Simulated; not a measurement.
# The gap of Sr2Ta2O7 (Cmcm): a ladder of methods and an error budget, part 2 of 3

The study climbs from cheap functionals to G0W0 on Sr2Ta2O7 (Cmcm) and then asks what each convergence step is worth.

Density functionals, hybrids, G0W0, plane waves, PAW. Known limits of the many-body steps: not at the basis limit; no spin-orbit coupling; coarse k mesh.

So far. Step 4 (HSE06): The gap stands +1.53 eV against LDA. Step 5 (PBE0): The gap stands +2.28 eV against LDA.

In doubt: masses and optical values from hybrid runs of this build are listed as unsure (step 11), which bears on the screening that GW takes from such a start.

### Step 6. Dielectric tensor

ε∞ sets how strongly the crystal screens. Perturbation theory gives it with local fields and without a sum over empty bands.

This step: dielectric response by perturbation theory, LDA, plane waves, PAW.

input.yaml

```yaml
crystal:
  lattice:
    - [1.98040119, -13.6865885, 0.0]
    - [1.98040119, 13.6865885, 0.0]
    - [0.0, 0.0, 5.7114251]
  atoms:
    - { symbol: Sr, position: [0.28630084, 0.71369916, 0.75] }
    - { symbol: Sr, position: [0.71369916, 0.28630084, 0.25] }
    - { symbol: Sr, position: [0.44684556, 0.55315444, 0.25] }
    - { symbol: Sr, position: [0.55315444, 0.44684556, 0.75] }
    - { symbol: Ta, position: [0.84052799, 0.15947201, 0.25] }
    - { symbol: Ta, position: [0.15947201, 0.84052799, 0.75] }
    - { symbol: Ta, position: [0.94508996, 0.05491004, 0.75] }
    - { symbol: Ta, position: [0.05491004, 0.94508996, 0.25] }
    - { symbol: O, position: [0.0, 0.0, 0.0] }
    - { symbol: O, position: [0.0, 0.0, 0.5] }
    - { symbol: O, position: [0.54672489, 0.45327511, 0.25] }
    - { symbol: O, position: [0.45327511, 0.54672489, 0.75] }
    - { symbol: O, position: [0.90089705, 0.09910295, 0.0081092] }
    - { symbol: O, position: [0.09910295, 0.90089705, 0.9918908] }
    - { symbol: O, position: [0.09910295, 0.90089705, 0.5081092] }
    - { symbol: O, position: [0.90089705, 0.09910295, 0.4918908] }
    - { symbol: O, position: [0.79384552, 0.20615448, 0.48829209] }
    - { symbol: O, position: [0.20615448, 0.79384552, 0.51170791] }
    - { symbol: O, position: [0.20615448, 0.79384552, 0.98829209] }
    - { symbol: O, position: [0.79384552, 0.20615448, 0.01170791] }
    - { symbol: O, position: [0.35098329, 0.64901671, 0.25] }
    - { symbol: O, position: [0.64901671, 0.35098329, 0.75] }
kpoints:
  mp_grid: { grid: [6, 6, 4] }
hamiltonian:
  xc: lda
scf:
  occupations: { method: fixed }
dielectric: {}
```

Run with:

```bash
$ dft run input.yaml --threads 24 --pin off --max-ram 82944MiB --backend cuda --events-out ev --progress --plain --runs-dir out --devices 1 --max-vram 78GiB
```

Numbers of over 12 decimals in the logs are rounded to 6 here.

Log:

```text
GPUs: using 1 of 1 available (devices: 1).
[...]
Crystal: 22 atoms, lattice volume = 309.616 Å³
Basis set: ecut = 420 eV, 6073 PW (Γ), exchange–correlation on 192×192×80 points (8 copies of the dense FFT grid, shifted against one another)
Bands: 110, of which v1, the nominal top of the filled ones, is band 88 counted from 1 (87 counted from 0)
Symmetry: 8 space group operations
k-points: 76 of 144 (irreducible under 1 space group operation, time reversal used)
[...]
SCF iter   1: F=—  HF=-60315.485693 eV  |F-HF|=—  |Δ(HF+E_count)|=         —  Δρ=1.91e-2  dr2=1.18e0  ethr=1.77e-3  ⟨swp⟩=5.0  Hψ=33110  notcnv=0  defer=1493
[...]
SCF iter   2: F=—  HF=-60315.253088 eV  |F-HF|=—  |Δ(HF+E_count)|=   2.33e-1  Δρ=7.21e-3  dr2=9.43e-2  ethr=6.68e-4  ⟨swp⟩=2.2  Hψ=13261  notcnv=0  defer=1482
[...]
SCF iter  15: F=-60315.227609 eV  HF=-60315.227609 eV  |F-HF|=1.46e-11  |Δ(HF+E_count)|=  7.28e-12  Δρ=2.49e-8  dr2=3.50e-12  ethr=1.00e-12  ⟨swp⟩=2.0  Hψ=18131  notcnv=0
SCF 1 converged in 15 iterations: F = -60315.227609 eV  dr2 = 3.50e-12
[...]
the response reads at least the filled bands of the reference SCF and the lowest empty band at each k-point, and that SCF's band table does not vouch for those bands. The notice of the band table in this run's record says why
[...]
NSCF: frozen V_eff on 1 k-points
[...]
DFPT response loops at Γ: preconditioner auto → Resta (q_TF=auto, 2.483 Å⁻¹)  ε∞=4.5 (no band partly filled); β = 1.00, the filter's whole step (`scf.mixing.beta` (0.50) is not read by the response loops at its default; to damp them type it under 1.00, their step now; it binds the ground state too); Broyden in place of MSR1
── the response to a field inside a basis, on 8×8×6 k-points: an SCF that follows is theirs, and a resumed run solves both again ──
[...]
Bands: 89, of which v1, the nominal top of the filled ones, is band 88 counted from 1 (87 counted from 0)
k-points: 60 of 384
[...]
SCF 1 converged in 6 iterations: F = -60314.887667 eV  dr2 = 1.25e-8
[...]
SCF converged after 15 iterations
[...]
--- Dielectric response (ions clamped): 3 representative field directions + reference, inside a basis on a mesh of 384 k-points (Σ response iterations 18) ---
  ε∞ (high-frequency dielectric tensor):
        4.681048    -0.000000    -0.000000
       -0.000000     4.258286     0.000000
       -0.000000     0.000000     4.619747
  Born effective charges Z* (e; rows j = field, columns β = displacement):
    site 0:
         2.58457   -0.00000   -0.00000
         0.00000    2.82255    0.00000
         0.00000    0.00000    2.76010
    site 1:
         2.58457   -0.00000   -0.00000
         0.00000    2.82255    0.00000
[...]
site 2:
[...]
site 3:
[...]
site 4:
[...]
site 5:
[...]
site 6:
[...]
site 7:
[...]
site 18:
[...]
site 19:
[...]
site 20:
[...]
-0.00000   -0.00000   -1.24659
    site 21:
        -5.75869    0.00000    0.00000
        -0.00000   -1.63952   -0.00000
        -0.00000   -0.00000   -1.24659
  Z* charge neutrality: 2.139e-2 e pre-enforcement
  solved inside a basis spanned on kpoints, on 8×8×6 k-points, taken by the longest dipole's decay: ε∞ is read to err by 2.6e-2, Z* by 8.1e-2 e (field_mesh: kpoints solves on kpoints); Z* is corrected for what the basis lacks
```

Wall time 32 s (1 × NVIDIA GB200 (shared by 2 runs) with 24 threads of Arm Neoverse V2, shared host); peak memory 10 GiB.

Numbers from this step:

```yaml
stated_error_of_eps_infinity: 0.026
```

One over ε∞ averages 0.22, near the quarter of exact exchange in PBE0.

High-frequency dielectric tensor:

```
4.68 0.00 0.00
0.00 4.26 0.00
0.00 0.00 4.62
```

### Step 7. G0W0, 4×4×2 mesh, 151 empty bands, screening to 36 eV

G0W0 replaces the xc potential by the self-energy, built once from these orbitals. Only a window of levels is corrected, while the sums run over the empty bands that the input names.

This step: G0W0 on LDA, plane waves, PAW.

input.yaml: that of step 6 with these lines changed.

```diff
@@ -29,3 +29,3 @@
 kpoints:
-  mp_grid: { grid: [6, 6, 4] }
+  mp_grid: { grid: [4, 4, 2] }
 hamiltonian:
@@ -34,2 +34,7 @@
   occupations: { method: fixed }
-dielectric: {}
+gw:
+  n_empty_bands: 151
+  ecut_chi: 36
+  qp_bands: [v4, c4]
+  qp_kpoints: band_edges
+  screening: { model: contour_deformation }
```

Log:

```text
GPUs: using 1 of 1 available (devices: 1).
[...]
Crystal: 22 atoms, lattice volume = 309.616 Å³
Basis set: ecut = 420 eV, 6073 PW (Γ)
Bands: 110, of which v1, the nominal top of the filled ones, is band 88 counted from 1 (87 counted from 0)
Symmetry: 8 space group operations
[...]
k-points: 14 of 32
[...]
7    90     12.9254   -14.7534    -4.1235   -20.8955  0.7891    15.0151    14.9440  root
     7    91     13.0911   -14.6939    -4.2219   -20.9548  0.7871    15.2074    15.1301  root
[...]
13    89     11.2291   -14.0001    -3.6440   -19.5361  0.8061    13.1662    13.1212  root
    13    90     11.2291   -14.0001    -3.6440   -19.5361  0.8061    13.1662    13.1212  root
    13    91     11.7532   -13.9070    -3.8292   -19.6788  0.8024    13.7483    13.6958  root
    13    92     11.7532   -13.9070    -3.8292   -19.6788  0.8024    13.7483    13.6958  root
[key lines of the parts left out:]
SCF converged after 9 iterations
```

Elapsed: 13 s, on 1 × NVIDIA GB200 (shared by 2 runs) with 24 threads; peak memory 1.9 GiB; 36 s of CPU time.

This step gave:

| Quantity | Value |
| --- | --- |
| bands summed | 239 |
| RPA ε∞ on this mesh (eigenvalues) | 4.192, 4.563, 4.805 |
| plane waves in the screening matrix | 145 |
| G0W0 gap on the mesh | 4.928 eV |
| k of the valence top | 0, 0, 0 |
| k of the conduction bottom | 0, 0, 0 |
| starting gap on the mesh | 2.893 eV |
| least direct G0W0 gap on the computed points | 4.928 eV |

The gap on the mesh goes from 2.89 eV to 4.93 eV, a correction of +2.04 eV. Between the two edge states, bare exchange in place of the xc potential would open the gap by 10.47 eV, and correlation takes back 8.44 eV.

### Step 8. G0W0, 4×4×2 mesh, 429 empty bands, screening to 72 eV

Another rung: the empty bands reach about as high as the screening cutoff, so the two stay in balance.

input.yaml: that of step 7 with these lines changed.

```diff
@@ -35,4 +35,4 @@
 gw:
-  n_empty_bands: 151
-  ecut_chi: 36
+  n_empty_bands: 429
+  ecut_chi: 72
   qp_bands: [v4, c4]
```

Log:

```text
GPUs: using 1 of 1 available (devices: 1).
[...]
Crystal: 22 atoms, lattice volume = 309.616 Å³
Basis set: ecut = 420 eV, 6073 PW (Γ)
Bands: 110, of which v1, the nominal top of the filled ones, is band 88 counted from 1 (87 counted from 0)
Symmetry: 8 space group operations
[...]
k-points: 14 of 32
[...]
7    90     12.9254   -14.7534    -4.4872   -20.8955  0.7817    14.6245    14.5803  root
     7    91     13.0911   -14.6939    -4.5757   -20.9548  0.7798    14.8258    14.7763  root
[...]
13    89     11.2291   -14.0001    -4.0226   -19.5361  0.7997    12.7693    12.7425  root
    13    90     11.2291   -14.0001    -4.0226   -19.5361  0.7997    12.7693    12.7425  root
    13    91     11.7532   -13.9070    -4.2045   -19.6788  0.7960    13.3523    13.3206  root
    13    92     11.7532   -13.9070    -4.2045   -19.6788  0.7960    13.3523    13.3206  root
[key lines of the parts left out:]
SCF converged after 9 iterations
```

The job ended after 29 s (1 × NVIDIA GB200 (shared by 2 runs) with 24 threads; peak memory 2.8 GiB; 80 s of CPU time).

This step gave:

```yaml
bands_summed: 517
rpa_eps_infinity_on_this_mesh_eigenvalues: 4.158, 4.501, 4.749
plane_waves_in_the_screening_matrix: 427
g0w0_gap_on_the_mesh: 4.592 eV
k_of_the_valence_top: 0, 0, 0
k_of_the_conduction_bottom: 0, 0, 0
starting_gap_on_the_mesh: 2.893 eV
least_direct_g0w0_gap_on_the_computed_points: 4.592 eV
```

Against the run with 4×4×2 mesh, 151 empty bands, screening to 36 eV, the gap moves by −0.34 eV.

### Step 9. G0W0, 4×4×2 mesh, 924 empty bands, screening to 120 eV

input.yaml: that of step 8 with these lines changed.

```diff
@@ -35,4 +35,4 @@
 gw:
-  n_empty_bands: 429
-  ecut_chi: 72
+  n_empty_bands: 924
+  ecut_chi: 120.0
   qp_bands: [v4, c4]
```

Log:

```text
GPUs: using 1 of 1 available (devices: 1).
[...]
Crystal: 22 atoms, lattice volume = 309.616 Å³
Basis set: ecut = 420 eV, 6073 PW (Γ)
Bands: 110, of which v1, the nominal top of the filled ones, is band 88 counted from 1 (87 counted from 0)
Symmetry: 8 space group operations
[...]
k-points: 14 of 32
[...]
SCF iter   1: F=—  HF=-60315.439133 eV  |F-HF|=—  |Δ(HF+E_count)|=         —  Δρ=1.89e-2  dr2=1.15e0  ethr=1.77e-3  ⟨swp⟩=5.1  Hψ=6165  notcnv=0  defer=275
[...]
SCF iter   9: F=-60315.187178 eV  HF=-60315.187178 eV  |F-HF|=2.01e-8  |Δ(HF+E_count)|=   1.96e-7  Δρ=4.56e-6  dr2=9.57e-8  ethr=5.68e-11  ⟨swp⟩=15.9  Hψ=9473  notcnv=0
SCF 1 converged in 9 iterations: F = -60315.187178 eV  dr2 = 9.57e-8
[...]
SCF converged after 9 iterations
[...]
6    92     13.0306   -14.0123    -4.9510   -20.3447  0.7773    14.4439    14.4119  root
     7    85      7.6414   -25.6699     4.4674   -20.7430  0.7436     7.1786     7.1818  root
     7    86      7.6414   -25.6699     4.4674   -20.7430  0.7436     7.1786     7.1818  root
     7    87      7.7911   -25.7787     4.5002   -20.8591  0.7440     7.3690     7.3716  root
     7    88      7.7911   -25.7787     4.5002   -20.8591  0.7440     7.3690     7.3716  root
     7    89     12.9254   -14.7534    -4.7733   -20.8955  0.7768    14.3244    14.2942  root
     7    90     12.9254   -14.7534    -4.7733   -20.8955  0.7768    14.3244    14.2942  root
     7    91     13.0911   -14.6939    -4.8589   -20.9548  0.7748    14.5259    14.4931  root
     7    92     13.0911   -14.6939    -4.8589   -20.9548  0.7748    14.5259    14.4931  root
     8    85      7.3902   -26.0307     4.4272   -21.1140  0.7499     6.8971     6.9006  root
     8    86      7.4784   -25.4106     4.4984   -20.4072  0.7413     6.9694     6.9734  root
     8    87      7.6567   -25.6638     4.4948   -20.6419  0.7440     7.1253     7.1296  root
     8    88      7.9298   -25.8723     4.5741   -20.8515  0.7440     7.4801     7.4831  root
     8    89     11.4437   -13.3073    -4.4056   -18.9830  0.7978    12.7325    12.7138  root
     8    90     11.7869   -13.8718    -4.5823   -19.7402  0.7913    13.0940    13.0729  root
     8    91     12.1036   -14.3581    -4.4646   -20.1259  0.7849    13.4297    13.4067  root
     8    92     12.1802   -13.3571    -4.7707   -19.4549  0.7930    13.5311    13.5073  root
     9    85      7.2730   -25.3421     4.5029   -20.3335  0.7427     6.7631     6.7672  root
     9    86      7.2730   -25.3421     4.5029   -20.3335  0.7427     6.7631     6.7672  root
     9    87      7.4795   -25.4809     4.4953   -20.5109  0.7426     7.0013     7.0048  root
     9    88      7.4795   -25.4809     4.4953   -20.5109  0.7426     7.0013     7.0048  root
     9    89     11.9798   -14.1658    -4.5978   -20.0683  0.7889    13.3068    13.2844  root
     9    90     11.9798   -14.1658    -4.5978   -20.0683  0.7889    13.3068    13.2844  root
     9    91     12.3163   -13.9110    -4.7664   -20.0075  0.7863    13.6717    13.6464  root
[...]
13    85      7.0949   -25.7709     4.4802   -20.7767  0.7480     6.5767     6.5808  root
    13    86      7.0949   -25.7709     4.4802   -20.7767  0.7480     6.5767     6.5808  root
    13    87      7.3215   -25.2916     4.5273   -20.2756  0.7429     6.8289     6.8327  root
    13    88      7.3215   -25.2916     4.5273   -20.2756  0.7429     6.8289     6.8327  root
    13    89     11.2291   -14.0001    -4.2873   -19.5361  0.7958    12.4953    12.4777  root
    13    90     11.2291   -14.0001    -4.2873   -19.5361  0.7958    12.4953    12.4777  root
    13    91     11.7532   -13.9070    -4.4673   -19.6788  0.7920    13.0789    13.0576  root
    13    92     11.7532   -13.9070    -4.4673   -19.6788  0.7920    13.0789    13.0576  root
```

Elapsed: 65 s, on 1 × NVIDIA GB200 (shared by 2 runs) with 24 threads; peak memory 4.6 GiB; 2.9 min of CPU time.

Numbers from this step:

| Quantity | Value |
| --- | --- |
| bands summed | 1012 |
| RPA ε∞ on this mesh (eigenvalues) | 4.120, 4.459, 4.702 |
| plane waves in the screening matrix | 925 |
| q-points in the mesh | 32 |
| G0W0 gap on the mesh | 4.584 eV |
| k of the valence top | 0, 0, 0 |
| k of the conduction bottom | 0, 0, 0 |
| starting gap on the mesh | 2.893 eV |
| Z at the valence top | 0.7448 |
| Z at the conduction bottom | 0.8021 |
| least direct G0W0 gap on the computed points | 4.584 eV |

Against the run with 4×4×2 mesh, 429 empty bands, screening to 72 eV, the gap moves by −0.008 eV.

Limits: finite bands, cutoff and mesh; no spin-orbit coupling; coarse k mesh. v1 is the top filled band, c1 the lowest empty one. Levels before and after the correction, in eV, zero at the valence-band top of each column:

```
           conduction bottom  valence top
Kohn-Sham               2.89         0.00
     G0W0               4.58         0.00
```

```
           level  occupation  energy (eV)
Kohn-Sham   Γ v4           2       -0.549
Kohn-Sham   Γ v3           2       -0.528
Kohn-Sham   Γ v2           2       -0.401
Kohn-Sham   Γ v1           2        0.000
Kohn-Sham   Γ c1           0        2.893
Kohn-Sham   Γ c2           0        3.305
Kohn-Sham   Γ c3           0        3.313
Kohn-Sham   Γ c4           0        3.669
     G0W0   Γ v4           2       -0.617
     G0W0   Γ v3           2       -0.565
     G0W0   Γ v2           2       -0.450
     G0W0   Γ v1           2        0.000
     G0W0   Γ c1           0        4.584
     G0W0   Γ c2           0        5.003
     G0W0   Γ c3           0        5.020
     G0W0   Γ c4           0        5.434
```

The parts of the quasiparticle energy at the two band edges (eV; QP = start + Σx + Σc − Vxc):

```
       run               edge  start      Σx     Σc     Vxc     Z     QP
 239 bands        valence top   7.97  -25.91   4.82  -20.92  0.76   7.81
 239 bands  conduction bottom  10.87  -13.31  -3.62  -18.80  0.81  12.74
 517 bands        valence top   7.97  -25.91   4.77  -20.92  0.75   7.76
 517 bands  conduction bottom  10.87  -13.31  -4.00  -18.80  0.81  12.35
1012 bands        valence top   7.97  -25.91   4.53  -20.92  0.74   7.52
1012 bands  conduction bottom  10.87  -13.31  -4.26  -18.80  0.80  12.10
```

### Step 10. G0W0@LDA, 2×2×2 mesh, 429 empty bands, screening to 72 eV

A second mesh at equal bands and cutoff isolates the sampling error. Bands and cutoff differ from the step before, so it is read against an earlier run that matches them.

input.yaml: that of step 9 with these lines changed.

```diff
@@ -29,3 +29,3 @@
 kpoints:
-  mp_grid: { grid: [4, 4, 2] }
+  mp_grid: { grid: [2, 2, 2] }
 hamiltonian:
@@ -35,4 +35,4 @@
 gw:
-  n_empty_bands: 924
-  ecut_chi: 120.0
+  n_empty_bands: 429
+  ecut_chi: 72
   qp_bands: [v4, c4]
```

Log:

```text
GPUs: using 1 of 1 available (devices: 1).
[...]
Crystal: 22 atoms, lattice volume = 309.616 Å³
Basis set: ecut = 420 eV, 6073 PW (Γ)
Bands: 110, of which v1, the nominal top of the filled ones, is band 88 counted from 1 (87 counted from 0)
Symmetry: 8 space group operations
[...]
k-points: 6 of 8
[...]
0    91     11.3022   -12.7127    -4.1389   -18.3303  0.8058    12.8069    12.7807  root
     0    92     11.6238   -13.9056    -4.2690   -19.7515  0.7919    13.2382    13.2007  root
[...]
5    89     11.2457   -13.8951    -4.1121   -19.5331  0.7965    12.8022    12.7716  root
     5    90     11.2457   -13.8951    -4.1121   -19.5331  0.7965    12.8022    12.7716  root
     5    91     11.7337   -13.7962    -4.2921   -19.6651  0.7928    13.3474    13.3105  root
     5    92     11.7337   -13.7962    -4.2921   -19.6651  0.7928    13.3474    13.3105  root
[key lines of the parts left out:]
SCF converged after 10 iterations
```

The job ended after 6.3 s (1 × NVIDIA GB200 (shared by 2 runs) with 24 threads; peak memory 2 GiB).

This step gave:

```
bands summed                                 : 517
RPA ε∞ on this mesh (eigenvalues)            : 4.175, 4.611, 4.788
plane waves in the screening matrix          : 427
G0W0 gap on the mesh                         : 4.570 eV
k of the valence top                         : 0, -0.5, 0
k of the conduction bottom                   : 0, 0, 0
starting gap on the mesh                     : 2.889 eV
least direct G0W0 gap on the computed points : 4.573 eV
```

Against the run with 4×4×2 mesh, 429 empty bands, screening to 72 eV, the gap moves by −0.02 eV. A band edge is found at another k point on this mesh.

### Step 11. G0W0@HSE06, 4×4×2 mesh, 429 empty bands, screening to 72 eV

The same correction from a different start measures what one shot leaves open.

This step: G0W0 on HSE06, plane waves, PAW.

input.yaml: that of step 10 with these lines changed.

```diff
@@ -29,5 +29,5 @@
 kpoints:
-  mp_grid: { grid: [2, 2, 2] }
+  mp_grid: { grid: [4, 4, 2] }
 hamiltonian:
-  xc: lda
+  xc: hse06
 scf:
```

Log:

```text
GPUs: using 1 of 1 available (devices: 1).
[...]
Crystal: 22 atoms, lattice volume = 309.616 Å³
Basis set: ecut = 420 eV, 6073 PW (Γ)
Bands: 110, of which v1, the nominal top of the filled ones, is band 88 counted from 1 (87 counted from 0)
Symmetry: 8 space group operations
[...]
k-points: 14 of 32
[...]
6    89     12.4224   -13.1270    -3.9289   -18.0428  0.8320    13.4168    13.4093  root
     6    90     13.4204   -13.1508    -4.0721   -18.2554  0.8274    14.4620    14.4528  root
     6    91     13.9054   -14.4624    -4.2499   -19.7982  0.8123    15.0035    14.9913  root
[...]
13    89     12.0568   -13.4063    -3.8416   -18.2272  0.8320    13.0433    13.0362  root
    13    90     12.0568   -13.4063    -3.8416   -18.2272  0.8320    13.0433    13.0362  root
    13    91     12.6951   -13.4152    -3.9522   -18.3824  0.8291    13.7184    13.7101  root
    13    92     12.6951   -13.4152    -3.9522   -18.3824  0.8291    13.7184    13.7101  root
```

Elapsed: 82 s, on 1 × NVIDIA GB200 (shared by 2 runs) with 24 threads; peak memory 4.4 GiB; 5 min of CPU time.

This step gave:

```yaml
bands_summed: 517
rpa_eps_infinity_on_this_mesh_eigenvalues: 3.313, 3.503, 3.623
plane_waves_in_the_screening_matrix: 427
g0w0_gap_on_the_mesh: 5.078 eV
k_of_the_valence_top: 0, 0, 0
k_of_the_conduction_bottom: 0, 0, 0
starting_gap_on_the_mesh: 4.426 eV
least_direct_g0w0_gap_on_the_computed_points: 5.078 eV
```

Against the run with 4×4×2 mesh, 429 empty bands, screening to 72 eV on LDA, the gap moves by +0.49 eV, while the start moved by +1.53 eV.

[end of part 2 of 3]

[Paths, hosts, dates, memory and timing lines, banners, echoed tables and standing remarks are left out of the program output.]

[Logs are printed without paths, hosts, clocks, repeated set-up lines and the standing remarks that a program may print on its own settings, such as how far it seeks lower states.]

[Runs of the session that timed out or met a known fault of the program may be left out.]

[Cells called generated may have been cut or substituted from an entry of the Crystallography Open Database or the Materials Project.]

[Hosts, paths, dates, database ids (printed as entryN), source tags and the programs' standing remarks are cut or masked in the printed files.]
